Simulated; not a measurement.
# ZnH2SO (model structure): what the settings do to the optical spectrum

Aim: to see which settings the spectrum of ZnH2SO (model structure) depends on, and what each costs. The structure is a model built here, which may or may not match a known phase.

Calculated with an electronic-structure code; DFT, PBE, plane-wave PAW, default files, scalar-relativistic, independent-particle optical response without local fields.

This is a report of a sequence of runs, with most program output left out.

## Step 1: Starting point

The cell holds 5 atoms: 1 Zn, 1 S, 1 O and 2 H. Its edges and angles: a = 3.584 Å, b = 3.584 Å, c = 32.568 Å, α = 90.0°, β = 90.0°, γ = 62.1°. The O of the upper face replaced by S in a single layer of ZnH2O2. Vacuum lies along c. The height across the vacuum is the one that the program set for its solve, not the one typed.

## Step 2: Relaxation

The structure was built or cut out here, so it is relaxed before any spectrum is computed.

This step: DFT, PBE, plane-wave PAW, default files, scalar-relativistic, relaxation.

input.yaml reads:

```yaml
crystal:
  lattice:
    - [3.58413765, 0.0, 0.0]
    - [1.6791978, 3.16643924, 0.0]
    - [0.0, 0.0, 19.94594595]
  atoms:
    - { symbol: Zn, position: [0.0, 0.0, 0.5] }
    - { symbol: S, position: [0.74066702, 0.64137302, 0.56031718] }
    - { symbol: O, position: [0.35862698, 0.25933298, 0.43968282] }
    - { symbol: H, position: [0.46454959, 0.12078159, 0.39009682] }
    - { symbol: H, position: [0.87921841, 0.53545041, 0.60990318] }
  periodic: [true, true, false]
kpoints:
  mp_grid: { grid: [8, 8, 1] }
scf:
  occupations: { method: fermi_dirac, width: 0.05 }
hamiltonian:
  xc: pbe
  pseudopotentials: { kind: paw }
output:
  forces: true
  stress: true
relax:
  f_tol: 0.02
  max_steps: 50
  cell: {}
```

The run is started by

```
> dft run input.yaml --threads 4 --pin off --max-ram 8192MiB --backend cpu --events-out ev --progress --plain --runs-dir out
```

Run time: 97 s. Hardware: 4 threads of Intel Xeon Platinum 8488C (Sapphire Rapids), shared host; peak memory 0.84 GiB; 6.2 min of CPU time.

With the open boundary the program solves in a cell lengthened to 32.6 Å along the normal; volumes below are of that cell.

Step by step (22 of 26):

```csv
step,energy less that of the first step (eV),largest force component (eV/Å),volume (Å³)
1,0.0000,11.8828,369.62
2,-1.4552,3.8413,376.31
3,-1.7779,0.7003,377.04
5,-2.0340,0.6591,379.44
6,-2.1437,1.1775,382.04
7,-2.2498,0.6748,387.88
8,-2.3255,0.1497,391.90
9,-2.3449,0.1682,393.14
11,-2.3557,0.0369,395.64
12,-2.3559,0.0091,396.00
13*,-2.4208,0.0134,396.00
14,-2.4446,0.3520,404.03
15,-2.4740,0.2067,414.39
16,-2.4831,0.1196,424.24
18,-2.4838,0.0069,424.88
19*,-2.5171,0.0076,424.88
20,-2.5238,0.0075,428.81
21,-2.5264,0.0761,435.61
22,-2.5270,0.0100,434.75
24,-2.5336,0.0039,434.58
25,-2.5337,0.0105,434.84
26*,-2.5337,0.0105,434.84
```

Relaxation steps marked * repeat the geometry before them on a plane-wave basis chosen anew for their cell, so energy and pressure can jump there. Other such steps can lie between the rows shown.

```
cell as run  before  after   change
      a (Å)   3.584  3.470   -3.2 %
      b (Å)   3.584  3.848   +7.4 %
      γ (°)   62.06  89.66  +44.5 %
```

The atoms that moved most (Å, along periodic axes as changes of fractional coordinates times the final cell, across vacuum about the mean position):

| atom | dx | dy | dz | length |
| --- | --- | --- | --- | --- |
| H5 | 1.016 | 0.196 | -0.434 | 1.122 |
| H4 | -0.595 | -0.537 | 0.472 | 0.930 |
| Zn1 | -0.418 | 0.718 | -0.116 | 0.839 |
| O3 | -0.181 | -0.377 | 0.060 | 0.422 |
| S2 | 0.177 | -0.001 | 0.018 | 0.178 |

Final coordinates:

```cif
data_structure
_symmetry_space_group_name_H-M 'P 1'
_symmetry_Int_Tables_number 1
_cell_length_a 3.4699
_cell_length_b 3.8479
_cell_length_c 32.5685
_cell_angle_alpha 90.000
_cell_angle_beta 90.000
_cell_angle_gamma 89.658
_cell_volume 434.84
loop_
_atom_site_label
_atom_site_type_symbol
_atom_site_fract_x
_atom_site_fract_y
_atom_site_fract_z
_atom_site_occupancy
Zn1 Zn 0.83483 0.15735 0.30264 1
S2 S 0.79042 0.65152 0.34371 1
O3 O 0.33319 0.15330 0.27112 1
H4 H 0.33352 0.95002 0.25340 1
H5 H 0.15111 0.64475 0.36021 1
```

The relaxation ends with a largest force component of 0.010 eV/Å.

## Step 3: Spectrum

With the density converged, the vertical transitions are summed over the zone.

This step: DFT, PBE, plane-wave PAW, default files, scalar-relativistic, independent-particle optical response without local fields.

input.yaml reads:

```yaml
crystal:
  lattice:
    - [3.3802530803, -0.7836385552, 0.0]
    - [0.8913635515, 3.7432354178, 0.0]
    - [0.0, 0.0, 32.5684915521]
  atoms:
    - { symbol: Zn, position: [-0.1651681101, 0.1573493059, 0.3026406045] }
    - { symbol: S, position: [0.7904173487, 0.6515226111, 0.3437098088] }
    - { symbol: O, position: [0.3331851651, 0.1532984694, 0.2711150618] }
    - { symbol: H, position: [0.3335181656, -0.049982884, 0.2534030947] }
    - { symbol: H, position: [1.1511094308, 0.6447504976, 0.3602083239] }
  periodic: [true, true, false]
kpoints:
  mp_grid: { grid: [8, 7, 1] }
scf:
  occupations: { method: fixed }
hamiltonian:
  xc: pbe
  pseudopotentials: { kind: paw }
output:
  optics:
    e_range: [0, 10]
    de: 0.05
    sigma: 0.15
    nscf_kmesh: { grid: [12, 10, 1] }
    bands: { spectra_wanted_up_to: 10 }
```

The job ended after 51 s (4 threads; peak memory 1.8 GiB; 3.3 min of CPU time).

Read-outs, printed or worked out from the files:

| Quantity | Value |
| --- | --- |
| static polarisability along x | 1.244 Å |
| onset (0.5 % absorbance, or the direct gap if higher) | 3.432 eV |
| strongest absorbance peak | 7.323 eV |
| peak absorbance | 10.55 % |
| least direct gap on the mesh | 3.296 eV |
| bands summed | 43 |
| spectra valid up to | 13.66 eV |
| program's estimate of the k-sum error in Im epsilon | 0.08 % |
| electrons in the f-sum | 10.06 |

The absorbance of the free sheet has structure finer than the step of the table below, so its rows give means over 0.25 eV, whole bins alone (the curve runs from 0 to 10 eV). Peaks (eV: height): E ∥ x 5.500: 10.4, 7.300: 10.5, 7.900: 8.65; E ∥ y 5.850: 7.63, 7.850: 8.33, 9.800: 9.62.

The absorbance of the free sheet by photon energy; means over each step:

```csv
photon energy (eV),E ∥ x (%),E ∥ y (%)
2.75,0,0
3.00,0.00600,0.00700
3.25,0.197,0.232
3.50,0.559,0.823
3.75,0.691,1.46
4.00,0.659,1.60
4.25,0.764,1.71
4.50,1.36,2.07
4.75,1.64,3.58
5.00,2.49,6.36
5.25,6.39,7.01
5.50,9.96,7.09
5.75,8.41,7.41
6.00,7.64,6.79
6.25,7.07,6.03
6.50,6.31,6.84
6.75,6.07,6.35
7.00,7.42,6.27
7.25,9.97,6.83
7.50,9.09,6.67
7.75,7.59,7.69
8.00,8.31,7.20
8.25,7.95,5.78
8.50,7.85,5.90
8.75,7.28,5.32
9.00,7.13,5.95
9.25,6.87,6.51
9.50,7.09,7.35
9.75,7.70,9.04
```

## Step 4: Uniaxial strain, x +2.0 %

Deforming the cell changes overlaps and with them gaps and oscillator strengths.

input.yaml: that of step 3 with these lines changed.

```diff
@@ -2,4 +2,4 @@
   lattice:
-    - [3.3802530803, -0.7836385552, 0.0]
-    - [0.8913635515, 3.7432354178, 0.0]
+    - [3.4478581419, -0.7836385552, 0.0]
+    - [0.9091908225, 3.7432354178, 0.0]
     - [0.0, 0.0, 32.5684915521]
@@ -24,3 +24,3 @@
     sigma: 0.15
-    nscf_kmesh: { grid: [12, 10, 1] }
+    nscf_kmesh: { grid: [10, 10, 1] }
     bands: { spectra_wanted_up_to: 10 }
```

It took 44 s on 4 threads; peak memory 1.6 GiB; 2.9 min of CPU time.

Read-outs, printed or worked out from the files:

- static polarisability along x: 1.252 Å
- onset (0.5 % absorbance, or the direct gap if higher): 3.481 eV
- strongest absorbance peak: 7.333 eV
- peak absorbance: 10.13 %
- least direct gap on the mesh: 3.288 eV
- spectra valid up to: 13.65 eV
- program's estimate of the k-sum error in Im epsilon: 0.07 %
- electrons in the f-sum: 10.03

The atoms keep their fractional positions in the strained cell; they aren't relaxed.

The absorbance of the free sheet, E ∥ x has structure finer than the step of the table below, so its rows give means over 0.5 eV, whole bins alone (the curve runs from 0 to 10 eV). Peaks (eV: height): base run 5.50: 10.4, 7.30: 10.5, 7.90: 8.65; uniaxial strain, x +2.0 % 5.35: 9.33, 7.35: 10.1, 7.95: 8.91.

The runs together, line E ∥ x. The absorbance of the free sheet, E ∥ x by photon energy; means over each step:

```csv
photon energy (eV),base run (%),"uniaxial strain, x +2.0 % (%)"
2.5,0,0
3.0,0.0251,0.0242
3.5,0.528,0.511
4.0,0.670,0.772
4.5,1.29,1.56
5.0,2.88,4.14
5.5,9.12,8.37
6.0,7.63,7.74
6.5,6.38,6.65
7.0,7.67,7.28
7.5,8.96,8.82
8.0,8.11,8.50
8.5,7.76,7.45
9.0,7.09,6.66
9.5,7.13,7.26
```

The static polarisability goes from 1.24 to 1.25 Å, the least direct gap goes from 3.30 to 3.29 eV, the onset goes from 3.43 to 3.48 eV and the strongest peak hardly moves (7.323 to 7.333 eV), at about the same cost.

## Step 5: Sum at the mesh points, 11×10×1

Without k·p interpolation the sum runs over the mesh points alone, as most programs do it; it is cheaper and noisier.

input.yaml: that of step 4 with these lines changed.

```diff
@@ -2,4 +2,4 @@
   lattice:
-    - [3.4478581419, -0.7836385552, 0.0]
-    - [0.9091908225, 3.7432354178, 0.0]
+    - [3.3802530803, -0.7836385552, 0.0]
+    - [0.8913635515, 3.7432354178, 0.0]
     - [0.0, 0.0, 32.5684915521]
@@ -24,3 +24,4 @@
     sigma: 0.15
-    nscf_kmesh: { grid: [10, 10, 1] }
+    nscf_kmesh: { grid: [11, 10, 1] }
+    kdotp_interpolation: "off"
     bands: { spectra_wanted_up_to: 10 }
```

It took 30 s on 4 threads; peak memory 1.5 GiB; 2 min of CPU time.

This step gave:

| Quantity | Value |
| --- | --- |
| static polarisability along x | 1.245 Å |
| least direct gap on the mesh | 3.296 eV |
| spectra valid up to | 13.91 eV |
| electrons in the f-sum | 10.06 |

The sum runs over mesh points 0.16 Å⁻¹ apart with no interpolation, so peaks are partly noise of the mesh and static values carry its error.

The absorbance of the free sheet, E ∥ x has structure finer than the step of the table below, so its rows give means over 0.25 eV, whole bins alone (the curve runs from 0 to 10 eV). Peaks (eV: height): base run 5.500: 10.4, 7.300: 10.5, 7.900: 8.65; sum at the mesh points, 11×10×1 5.400: 10.0, 5.950: 10.6, 7.350: 10.7, 7.900: 9.43, 8.350: 8.63, 9.750: 8.36.

The runs together, line E ∥ x. Absorbance of the free sheet, E ∥ x against photon energy; means over each step:

| photon energy (eV) | base run (%) | sum at the mesh points, 11×10×1 (%) |
| --- | --- | --- |
| 2.75 | 0 | 1.2e-5 |
| 3.00 | 0.00600 | 0.0120 |
| 3.25 | 0.197 | 0.201 |
| 3.50 | 0.559 | 0.595 |
| 3.75 | 0.691 | 0.649 |
| 4.00 | 0.659 | 0.657 |
| 4.25 | 0.764 | 0.807 |
| 4.50 | 1.36 | 1.23 |
| 4.75 | 1.64 | 1.83 |
| 5.00 | 2.49 | 2.68 |
| 5.25 | 6.39 | 6.83 |
| 5.50 | 9.96 | 8.79 |
| 5.75 | 8.41 | 7.58 |
| 6.00 | 7.64 | 9.51 |
| 6.25 | 7.07 | 7.11 |
| 6.50 | 6.31 | 5.43 |
| 6.75 | 6.07 | 6.42 |
| 7.00 | 7.42 | 7.19 |
| 7.25 | 9.97 | 10.0 |
| 7.50 | 9.09 | 9.27 |
| 7.75 | 7.59 | 7.10 |
| 8.00 | 8.31 | 8.55 |
| 8.25 | 7.95 | 8.03 |
| 8.50 | 7.85 | 7.93 |
| 8.75 | 7.28 | 7.68 |
| 9.00 | 7.13 | 6.94 |
| 9.25 | 6.87 | 6.09 |
| 9.50 | 7.09 | 7.00 |
| 9.75 | 7.70 | 8.05 |

The static polarisability stays at 1.24 Å and the least direct gap stays at 3.30 eV, in 60 % of the base run's time.

## Step 6: The ladder

Times are for 4 threads of Intel Xeon Platinum 8488C (Sapphire Rapids), shared host. The series side by side:

| no. | run | static polarisability along x (Å) | least direct gap on the mesh (eV) | time | memory (GiB) |
| --- | --- | --- | --- | --- | --- |
| 1 | spectrum | 1.244 | 3.296 | 51 s | 1.8 |
| 2 | uniaxial strain, x +2.0 % | 1.252 | 3.288 | 44 s | 1.6 |
| 3 | sum at the mesh points, 11×10×1 (k not converged) | 1.245 | 3.296 | 30 s | 1.5 |

## Step 7: Outcome

```json
{
 "static polarisability along x": "1.24 Å",
 "onset (0.5 % absorbance, or the direct gap if higher)": "3.43 eV",
 "strongest absorbance peak": "7.32 eV",
 "peak absorbance": "10.6 %"
}
```

**Reading.** The static polarisability changes by under 1 % in “uniaxial strain, x +2.0 %” and “sum at the mesh points, 11×10×1”. In the base run the highest peak of the absorbance is 10.6 % of normally incident light, at 7.32 eV (E ∥ x, up to 10 eV). Excitons and phonon-assisted transitions are missing, and so are local fields; PBE gaps are as a rule too small, which pulls the onset down and the polarisability up. In the base run ε includes the program's bounded estimate of what the bands above those summed add. In the base run the cell is 32.6 Å high, and the in-plane polarisability is (ε − 1) times that height over 4π; a run in another cell uses its own height.

[Logs are printed without paths, hosts, clocks, repeated set-up lines and the standing remarks that a program may print on its own settings, such as how far it seeks lower states.]

[Hosts, paths, dates, database ids (printed as entryN), source tags and the programs' standing remarks are cut or masked in the printed files.]
